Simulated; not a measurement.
# The valence band of CeO2 as photoemission sees it, part 3 of 5

Wanted: projected DOS of CeO2, weighted into photoemission and X-ray emission spectra, at several levels of theory.

What experiments report for this system:
- Band energy, valence band edge position from XPS valence band spectrum, before conversion to hydrogen electrode scale: 2.75 eV (XPS valence band spectrum; pure sol-gel CeO2 powder; XPS valence band edge of a sol-gel powder; depends on energy reference and Fermi level position; paper converts it to 2.61 eV versus SHE). “Investigation on the Structural and Photocatalytic Performance of Oxygen-Vacancy-Enriched SnO2-CeO2 Heterostructures”, 2023, pmc:10607804.
- Spin–orbit splitting, Ce3+ 4f 2F5/2 to 2F7/2 electronic transition: 2127 cm⁻¹ (infrared absorption; Ce3+ in reduced ceria, literature band position; literature value from the introduction; Ce3+ defects in reduced ceria, so the transition includes crystal-field effects, not pure spin-orbit splitting). Quoted in “MOF-Derived CeO2 and CeZrOx Solid Solutions: Exploring Ce Reduction through FTIR and NEXAFS Spectroscopy”, 2023, pmc:9865843.
- Band energy, valence band maximum relative to vacuum level: -8.74 eV (UPS, He I 21.2 eV; synthesised powder; UPS cutoff and edge extrapolation on powder; depends on surface condition and dipole). “Observation of Fast Low‐Temperature Oxygen Ion Conduction in CeO2/β"‐Al2O3 Heterostructure”, 2024, pmc:11425223.

DFT, PBE, plane-wave PAW, default files, scalar-relativistic (the session's first sound run).

So far, gap on the path (eV): step 2 (self-consistent run, DOS and bands, PBE) 1.98; step 3 (with spin–orbit coupling, PBE spin-orbit) 1.90.

In doubt: the elements are of a kind flagged for part-filled d or f shells, though by formal charges that shell is empty here, so the flag may not apply; the elements are of a kind flagged for part-filled d or f shells, though by formal charges that shell is empty here, so the flag may not apply.

## (4) With a Hubbard U

This step: DFT, PBE+U, plane-wave PAW, default files, scalar-relativistic.

Semilocal functionals spread d and f electrons too much; a Hubbard U localises them.

Input file input.yaml:

```yaml
crystal:
  lattice:
    - [0.0, 2.70365, 2.70365]
    - [2.70365, 0.0, 2.70365]
    - [2.70365, 2.70365, 0.0]
  atoms:
    - { symbol: Ce, position: [0.0, 0.0, 0.0], spin: 1.0 }
    - { symbol: O, position: [0.75, 0.75, 0.75] }
    - { symbol: O, position: [0.25, 0.25, 0.25] }
magnetization:
  spin_polarized: true
kpoints:
  mp_grid: { grid: [8, 8, 8] }
  band_path:
    path:
      - [[0.0, 0.0, 0.0], [0.5, 0.0, 0.5], [0.625, 0.25, 0.625]]
      - [[0.375, 0.375, 0.75], [0.0, 0.0, 0.0], [0.5, 0.5, 0.5], [0.5, 0.25, 0.75], [0.5, 0.0, 0.5]]
    npoints: 15
scf:
  occupations: { method: fermi_dirac, width: 0.02 }
  n_extra_bands: 10
hamiltonian:
  xc: pbe
  pseudopotentials: { kind: paw }
  hubbard: [{ species: Ce, l: f, u_eff: 5 }]
output:
  forces: true
  stress: true
  dos:
    projected: true
    de: 0.05
    e_range: [-36, 12]
    nscf_kmesh: { grid: [14, 14, 14] }
  fatbands: true
```

Launch:

```sh
> dft run input.yaml --threads 2 --pin off --max-ram 4096MiB --backend cpu --events-out ev --progress --plain --runs-dir out
```

Numbers of over 12 decimals in the logs are rounded to 6 here.

What it wrote:

```text
[...]
O: projections on atomic orbitals take those of the free atom [He] 2s2 2p4, of charge +0.00 (hamiltonian.pseudopotentials.projection_atoms); the dataset's partial waves leave at most 1.9e-8 of an orbital's norm unspanned inside its sphere
[...]
Crystal: 3 atoms, lattice volume = 39.526 Å³
Basis set: ecut = 420 eV, 749 PW (Γ), exchange–correlation on 54×54×54 points (8 copies of the dense FFT grid, shifted against one another)
Bands: 26, of which v1, the nominal top of the filled ones, is band 12 counted from 1 (11 counted from 0)
Symmetry: 48 space group operations
[...]
k-points: 29 of 512
[...]
SCF iter   1: F=—  HF=-7714.491076 eV  |F-HF|=—  |Δ(HF+E_count)|=         —  Δρ=1.00e-1 (↑6.57e-2 ↓1.00e-1)  dr2=3.79e0  dr2_m=3.58e-1  M=0.090 μB ∫|m|=0.871 μB  β_m=0.30  ethr=3.10e-3  ⟨swp⟩=5.6  Hψ=6069  notcnv=0  defer=63
[...]
spin=Collinear: Kerker preconditioning applied to the charge; magnetization (m = ρ↑ − ρ↓) channel mixes plain (no charge-response kernel on spin).
SCF iter   2: F=—  HF=-7713.426236 eV  |F-HF|=—  |Δ(HF+E_count)|=    1.06e0  Δρ=7.35e-2 (↑4.32e-2 ↓7.35e-2)  dr2=1.68e0  dr2_m=2.20e-1  M=0.064 μB ∫|m|=1.025 μB  β_m=0.57  ethr=3.10e-3  ⟨swp⟩=2.9  Hψ=3132  notcnv=0  defer=1
[...]
SCF iter  16: F=—  HF=-7713.829440 eV  |F-HF|=—  |Δ(HF+E_count)|=   1.47e-4  Δρ=1.23e-3 (↑2.83e-4 ↓1.23e-3)  dr2=4.26e-4  dr2_m=2.06e-4  M=0.000 μB ∫|m|=0.021 μB  β_m=0.81  ethr=3.55e-8  ⟨swp⟩=3.2  Hψ=3992  notcnv=0
Bands: 22, of which v1, the nominal top of the filled ones, is band 12 counted from 1 (11 counted from 0)
[...]
SCF iter   1: F=—  HF=-7713.841795 eV  |F-HF|=—  |Δ(HF+E_count)|=         —  Δρ=3.88e-3 (↑2.58e-3 ↓3.88e-3)  dr2=1.88e-2  dr2_m=1.62e-4  M=0.000 μB ∫|m|=0.025 μB  ethr=4.17e-6  ⟨swp⟩=9.0  Hψ=8069  notcnv=0  defer=76
iteration 1: the SCF starts in the orbital order of the open f shells that the search before it chose, by its bands or by converging an SCF in each of two, with that order's moments; no other order was found more than 0.2 meV higher (one found slightly lower counts as degenerate)
[...]
SCF iter   2: F=—  HF=-7713.882314 eV  |F-HF|=—  |Δ(HF+E_count)|=   4.05e-2  Δρ=1.22e-2 (↑1.22e-2 ↓1.15e-2)  dr2=2.48e-1  dr2_m=8.50e-5  M=0.000 μB ∫|m|=0.009 μB  β_m=0.30  ethr=4.17e-6  ⟨swp⟩=3.1  Hψ=4128  notcnv=0
[...]
SCF iter  10: F=-7713.841464 eV  HF=-7713.841464 eV  |F-HF|=9.29e-9  |Δ(HF+E_count)|=   4.30e-8  Δρ=2.38e-6 (↑2.38e-6 ↓2.17e-6)  dr2=9.52e-9  dr2_m=5.60e-12  M=0.000 μB ∫|m|=0.000 μB  ethr=4.17e-10  ⟨swp⟩=4.3  Hψ=4394  notcnv=0
SCF 1 converged in 10 iterations: F = -7713.841464 eV  dr2 = 9.52e-9
[...]
SCF converged after 26 iterations (16 of them in the search for the orbital order of the open f shells)
Magnetization: 0.0000 μB (12.0000 up, 12.0000 down)
Absolute magnetization: 0.0000 μB (∫|ρ↑−ρ↓|, with the PAW one-centre terms)
[...]
Per-site moments (μB) at R_I (Å): [(1.4033813103828518e-6, 0.965840), (-9.799197404256677e-7, 0.965840), (-9.799197404352896e-7, 0.965840)]
Free energy (F): -7713.841464 eV
[...]
Internal energy: -7713.841464 eV  (E = F + TS)
E sigma→0 (E₀):  -7713.841464 eV
Fermi energy:    12.779947 eV
[...]
--- Stress (GPa, compression-positive) ---
        6.985710       0.000000      -0.000000
        0.000000       6.985710       0.000000
       -0.000000       0.000000       6.985710
  P = ⅓ Tr σ = 6.9857 GPa (69.857 kbar)
--- Band table (eV; the first three rows and the last of 58) ---
  k-point 0 ↑: bands = [... 8 lower, 7.5037, 11.1127, 11.1127, 11.1127, 14.0633, 14.4107, 14.4107, 14.4107, ... 6 higher]
  k-point 1 ↑: bands = [... 8 lower, 7.9110, 10.9330, 11.0161, 11.0161, 14.0821, 14.3920, 14.3920, 14.4118, ... 6 higher]
  k-point 2 ↑: bands = [... 8 lower, 8.8785, 10.5952, 10.8486, 10.8486, 14.1344, 14.3247, 14.3247, 14.4145, ... 6 higher]
  k-point 28 ↓: bands = [... 8 lower, 10.4424, 10.4424, 10.7889, 10.9104, 14.0716, 14.2115, 14.2115, 14.4327, ... 6 higher]
Occupation matrices written to <dir>
```

It took 28 s on 2 threads of Arm Neoverse V2, shared host; peak memory 0.4 GiB; 53 s of CPU time.

This step gave:

```
free energy                                    : -7713.8415 eV
Fermi energy                                   : 12.78 eV
symmetry operations                            : 48
pressure                                       : 6.986 GPa
gap on the k-mesh                              : 2.404 eV
share of occupied states in no projected shell : 0.002 of the occupied states in the window
gap on the path                                : 2.404 eV
least direct gap on the path                   : 2.546 eV
valence top on path                            : 0 eV
```

The electronic bands at the labelled points (eV, zero at the valence-band maximum; # counts the bands kept):

| point | up #3 | up #4 | up #5 | up #6 | down #3 | down #4 | down #5 | down #6 |
| --- | --- | --- | --- | --- | --- | --- | --- | --- |
| Γ | -4.08 | -0.47 | -0.47 | -0.47 | -4.08 | -0.47 | -0.47 | -0.47 |
| 0.47 of the way | -2.63 | -2.37 | -0.22 | -0.22 | -2.63 | -2.37 | -0.22 | -0.22 |
| X | -1.26 | -0.92 | -0.92 | -0.55 | -1.26 | -0.92 | -0.92 | -0.55 |
| 0.47 of the way | -1.30 | -1.06 | -0.79 | -0.57 | -1.30 | -1.06 | -0.79 | -0.57 |
| U | -1.53 | -1.38 | -0.70 | -0.41 | -1.53 | -1.38 | -0.70 | -0.41 |
| jump to K | -1.53 | -1.38 | -0.70 | -0.41 | -1.53 | -1.38 | -0.70 | -0.41 |
| 0.47 of the way | -2.11 | -1.62 | -1.25 | -0.06 | -2.11 | -1.62 | -1.25 | -0.06 |
| Γ | -4.08 | -0.47 | -0.47 | -0.47 | -4.08 | -0.47 | -0.47 | -0.47 |
| 0.47 of the way | -2.84 | -0.94 | -0.71 | -0.71 | -2.84 | -0.94 | -0.71 | -0.71 |
| L | -1.36 | -1.31 | -0.74 | -0.74 | -1.36 | -1.31 | -0.74 | -0.74 |
| 0.53 of the way | -2.21 | -1.09 | -0.91 | -0.27 | -2.21 | -1.09 | -0.91 | -0.27 |
| W | -1.14 | -1.14 | -0.79 | -0.67 | -1.14 | -1.14 | -0.79 | -0.67 |
| 0.47 of the way | -1.23 | -1.00 | -0.86 | -0.60 | -1.23 | -1.00 | -0.86 | -0.60 |
| X | -1.26 | -0.92 | -0.92 | -0.55 | -1.26 | -0.92 | -0.92 | -0.55 |

Of the projections kept (Ce d, Ce f, O p, not projected), the largest for each band there; the rest of the weight can lie on other orbitals:

| point | up #3 | up #4 | up #5 | up #6 | down #3 | down #4 | down #5 | down #6 |
| --- | --- | --- | --- | --- | --- | --- | --- | --- |
| Γ | O p 0.66 | O p 0.80 | O p 0.80 | O p 0.80 | O p 0.66 | O p 0.80 | O p 0.80 | O p 0.80 |
| X | O p 0.85 | O p 0.84 | O p 0.84 | O p 0.75 | O p 0.85 | O p 0.84 | O p 0.84 | O p 0.75 |
| U | O p 0.79 | O p 0.80 | O p 0.77 | O p 0.89 | O p 0.79 | O p 0.80 | O p 0.77 | O p 0.89 |
| K | O p 0.79 | O p 0.80 | O p 0.77 | O p 0.89 | O p 0.79 | O p 0.80 | O p 0.77 | O p 0.89 |
| Γ | O p 0.66 | O p 0.80 | O p 0.80 | O p 0.80 | O p 0.66 | O p 0.80 | O p 0.80 | O p 0.80 |
| L | O p 0.83 | O p 0.89 | O p 0.83 | O p 0.83 | O p 0.83 | O p 0.89 | O p 0.83 | O p 0.83 |

The DOS has structure finer than the step of the table below, so its rows give means over 2 eV, whole bins alone (the curve runs from -34.8 to 6.32 eV). Peaks (eV: height): total -33.4: 10.6, -0.3: 5.96, 2.8: 27.4, 5.8: 5.62; O 2p -3.1: 3.24, -2.2: 3.20, -0.8: 4.41, -0.3: 5.17; Ce 5d -3.1: 1.23, 5.8: 4.26; Ce 4f 2.8: 26.1; O 2s -18.7: 1.59, -15.4: 0.646, -13.1: 1.16.

* holds the states left over by the projection beside any projected weight of its own. Table of DOS by E, zero at the valence-band maximum; means over each step; 7 of 9 lines; values in states/eV/cell:

| E (eV) | total | O 2p | Ce 5d | Ce 4f | O 2s | Ce 5p | Ce 6p* |
| --- | --- | --- | --- | --- | --- | --- | --- |
| -22 | 0 | 0 | 0 | 0 | 0 | 0 | 0 |
| -20 | 0.0631 | 3.0e-4 | 0.00165 | 2.2e-4 | 0.0290 | 0.0308 | 0 |
| -18 | 1.57 | 0.0322 | 0.112 | 0.00318 | 0.638 | 0.715 | 0 |
| -16 | 1.72 | 0.0671 | 0.0582 | 0.00397 | 0.293 | 1.29 | 0 |
| -14 | 1.33 | 0.0287 | 0.0667 | 0.00443 | 0.542 | 0.660 | 0 |
| -12 | 0.324 | 0.00363 | 0.00743 | 0.00163 | 0.149 | 0.158 | 0 |
| -10 | 0 | 0 | 0 | 0 | 0 | 0 | 0 |
| -8 | 0 | 0 | 0 | 0 | 0 | 0 | 0 |
| -6 | 0 | 0 | 0 | 0 | 0 | 0 | 0 |
| -4 | 1.07 | 0.722 | 0.292 | 0.00923 | 0.00332 | 0 | 0.0169 |
| -2 | 2.94 | 2.24 | 0.390 | 0.152 | 0.0236 | 0 | 0.0824 |
| 0 | 1.99 | 1.67 | 0.0653 | 0.194 | 0.00269 | 0 | 0.0531 |
| 2 | 6.08 | 0.199 | 0.0423 | 5.78 | 0.0194 | 0 | 0.0306 |
| 4 | 0.924 | 0.0997 | 0.00581 | 0.807 | 0.00160 | 0 | 0.00907 |

The two runs compared:

| quantity | this run | base run | difference |
| --- | --- | --- | --- |
| gap on the path (eV) | 2.404 | 1.9828 | 0.421 |
| least direct gap on the path (eV) | 2.5463 | 2.071 | 0.475 |
| gap on the k-mesh (eV) | 2.4040 | 1.9918 | 0.412 |

The two runs differ clearly in the least direct gap on the path: 2.55 eV against 2.07 eV.

No moment survives the cycle: this start ends non-magnetic.

## (5) With RPBE

This step: DFT, RPBE, plane-wave PAW, default files, scalar-relativistic.

The run is repeated with RPBE on the same cell, to see how much the levels hang on the functional.

input.yaml: that of step 4 with these lines changed.

```diff
@@ -22,5 +22,4 @@
 hamiltonian:
-  xc: pbe
+  xc: rpbe
   pseudopotentials: { kind: paw }
-  hubbard: [{ species: Ce, l: f, u_eff: 5 }]
 output:
```

What it wrote:

```text
[...]
Crystal: 3 atoms, lattice volume = 39.526 Å³
Basis set: ecut = 420 eV, 749 PW (Γ), exchange–correlation on 54×54×54 points (8 copies of the dense FFT grid, shifted against one another)
Bands: 22, of which v1, the nominal top of the filled ones, is band 12 counted from 1 (11 counted from 0)
Symmetry: 48 space group operations
[...]
k-points: 29 of 512
[...]
Starting moments: Σ|m| = 1 μB on 1 of 3 sites
[...]
SCF iter   1: F=—  HF=-7730.342658 eV  |F-HF|=—  |Δ(HF+E_count)|=         —  Δρ=1.03e-1 (↑1.03e-1 ↓8.87e-2)  dr2=5.46e0  dr2_m=5.51e-1  M=0.000 μB ∫|m|=0.050 μB  β_m=0.30  ethr=3.10e-3  ⟨swp⟩=6.0  Hψ=5655  notcnv=0
[...]
SCF iter  11: F=-7728.908368 eV  HF=-7728.908368 eV  |F-HF|=7.77e-9  |Δ(HF+E_count)|=   1.98e-8  Δρ=2.15e-6 (↑1.91e-6 ↓2.15e-6)  dr2=7.94e-9  dr2_m=8.16e-12  M=0.000 μB ∫|m|=0.000 μB  ethr=2.01e-11  ⟨swp⟩=7.9  Hψ=6341  notcnv=0
SCF 1 converged in 11 iterations: F = -7728.908368 eV  dr2 = 7.94e-9
[...]
SCF converged after 11 iterations
Magnetization: 0.0000 μB (12.0000 up, 12.0000 down)
Absolute magnetization: 0.0000 μB (∫|ρ↑−ρ↓|, with the PAW one-centre terms)
[...]
Per-site moments (μB) at R_I (Å): [(-9.512994022480836e-7, 0.965840), (9.389671114090095e-7, 0.965840), (9.389671114412225e-7, 0.965840)]
Free energy (F): -7728.908368 eV
[...]
Internal energy: -7728.908368 eV  (E = F + TS)
E sigma→0 (E₀):  -7728.908368 eV
Fermi energy:    12.371707 eV
[...]
--- Stress (GPa, compression-positive) ---
        9.854014      -0.000000       0.000000
       -0.000000       9.854014       0.000000
        0.000000       0.000000       9.854014
  P = ⅓ Tr σ = 9.8540 GPa (98.540 kbar)
--- Band table (eV; the first three rows and the last of 58) ---
  k-point 0 ↑: bands = [... 8 lower, 7.4914, 10.7608, 10.7608, 10.7608, 13.7022, 13.7022, 13.7022, 13.9500, ... 6 higher]
  k-point 1 ↑: bands = [... 8 lower, 7.8861, 10.6260, 10.7047, 10.7047, 13.6869, 13.6869, 13.7036, 13.9700, ... 6 higher]
  k-point 2 ↑: bands = [... 8 lower, 8.8196, 10.3820, 10.6004, 10.6004, 13.6351, 13.6351, 13.7070, 13.8785, ... 6 higher]
  k-point 28 ↓: bands = [... 8 lower, 10.3123, 10.3123, 10.6295, 10.6878, 13.4462, 13.5632, 13.5632, 13.8129, ... 6 higher]
```

It took 6.8 s on 2 threads; peak memory 0.36 GiB.

Numbers from this step:

- free energy: -7728.9084 eV
- Fermi energy: 12.37 eV
- pressure: 9.854 GPa
- gap on the k-mesh: 2.006 eV
- share of occupied states in no projected shell: 0.0017 of the occupied states in the window
- gap on the path: 1.997 eV
- least direct gap on the path: 2.082 eV
- valence top on path: 0.0087 eV

Electronic bands along the path, in eV, zero at the valence-band maximum; # counts the bands kept:

| point | up #4 | up #5 | up #6 | up #7 | down #4 | down #5 | down #6 | down #7 |
| --- | --- | --- | --- | --- | --- | --- | --- | --- |
| Γ | -3.88 | -0.61 | -0.61 | -0.61 | -3.88 | -0.61 | -0.61 | -0.61 |
| 0.47 of the way | -2.53 | -2.25 | -0.30 | -0.30 | -2.53 | -2.25 | -0.30 | -0.30 |
| X | -1.18 | -0.81 | -0.81 | -0.63 | -1.18 | -0.81 | -0.81 | -0.63 |
| 0.47 of the way | -1.21 | -0.96 | -0.71 | -0.62 | -1.21 | -0.96 | -0.71 | -0.62 |
| U | -1.43 | -1.28 | -0.77 | -0.32 | -1.43 | -1.28 | -0.77 | -0.32 |
| jump to K | -1.43 | -1.28 | -0.77 | -0.32 | -1.43 | -1.28 | -0.77 | -0.32 |
| 0.47 of the way | -2.03 | -1.59 | -1.19 | -0.11 | -2.03 | -1.59 | -1.19 | -0.11 |
| Γ | -3.88 | -0.61 | -0.61 | -0.61 | -3.88 | -0.61 | -0.61 | -0.61 |
| 0.47 of the way | -2.69 | -0.96 | -0.76 | -0.76 | -2.69 | -0.96 | -0.76 | -0.76 |
| L | -1.26 | -1.20 | -0.80 | -0.80 | -1.26 | -1.20 | -0.80 | -0.80 |
| 0.53 of the way | -2.11 | -1.09 | -0.89 | -0.21 | -2.11 | -1.09 | -0.89 | -0.21 |
| W | -1.06 | -1.06 | -0.74 | -0.69 | -1.06 | -1.06 | -0.74 | -0.69 |
| 0.47 of the way | -1.15 | -0.91 | -0.78 | -0.65 | -1.15 | -0.91 | -0.78 | -0.65 |
| X | -1.18 | -0.81 | -0.81 | -0.63 | -1.18 | -0.81 | -0.81 | -0.63 |

Of the projections kept (Ce p, Ce d, Ce f, O s, O p, not projected), the largest for each band there; the rest of the weight can lie on other orbitals:

| point | up #4 | up #5 | up #6 | up #7 | down #4 | down #5 | down #6 | down #7 |
| --- | --- | --- | --- | --- | --- | --- | --- | --- |
| Γ | O p 0.68 | O p 0.73 | O p 0.73 | O p 0.73 | O p 0.68 | O p 0.73 | O p 0.73 | O p 0.73 |
| X | O p 0.80 | O p 0.85 | O p 0.85 | O p 0.74 | O p 0.80 | O p 0.85 | O p 0.85 | O p 0.74 |
| U | O p 0.79 | O p 0.77 | O p 0.76 | O p 0.89 | O p 0.79 | O p 0.77 | O p 0.76 | O p 0.89 |
| K | O p 0.79 | O p 0.77 | O p 0.76 | O p 0.89 | O p 0.79 | O p 0.77 | O p 0.76 | O p 0.89 |
| Γ | O p 0.68 | O p 0.73 | O p 0.73 | O p 0.73 | O p 0.68 | O p 0.73 | O p 0.73 | O p 0.73 |
| L | O p 0.81 | O p 0.89 | O p 0.76 | O p 0.76 | O p 0.81 | O p 0.89 | O p 0.76 | O p 0.76 |

The two runs compared:

| quantity | this run | base run | difference |
| --- | --- | --- | --- |
| gap on the path (eV) | 1.9968 | 1.9828 | 0.0140 |
| least direct gap on the path (eV) | 2.0815 | 2.071 | 0.0105 |
| gap on the k-mesh (eV) | 2.0055 | 1.9918 | 0.0137 |

At this level the gap is 2.00 eV on the path. The starting moments have collapsed: the run ends non-magnetic.

(Continued in part 4 of 5.)

[Logs are printed without paths, hosts, clocks, repeated set-up lines and the standing remarks that a program may print on its own settings, such as how far it seeks lower states.]

[Hosts, paths, dates, database ids (printed as entryN), source tags and the programs' standing remarks are cut or masked in the printed files.]

[Maps of the electrostatic potential energy from the program leave out the sawtooth potential of an applied field or a dipole correction, so their vacuum need not be flat; work functions include it.]

[Peak lists hold at most the 14 tallest peaks of each spectrum; further lines can be left out.]
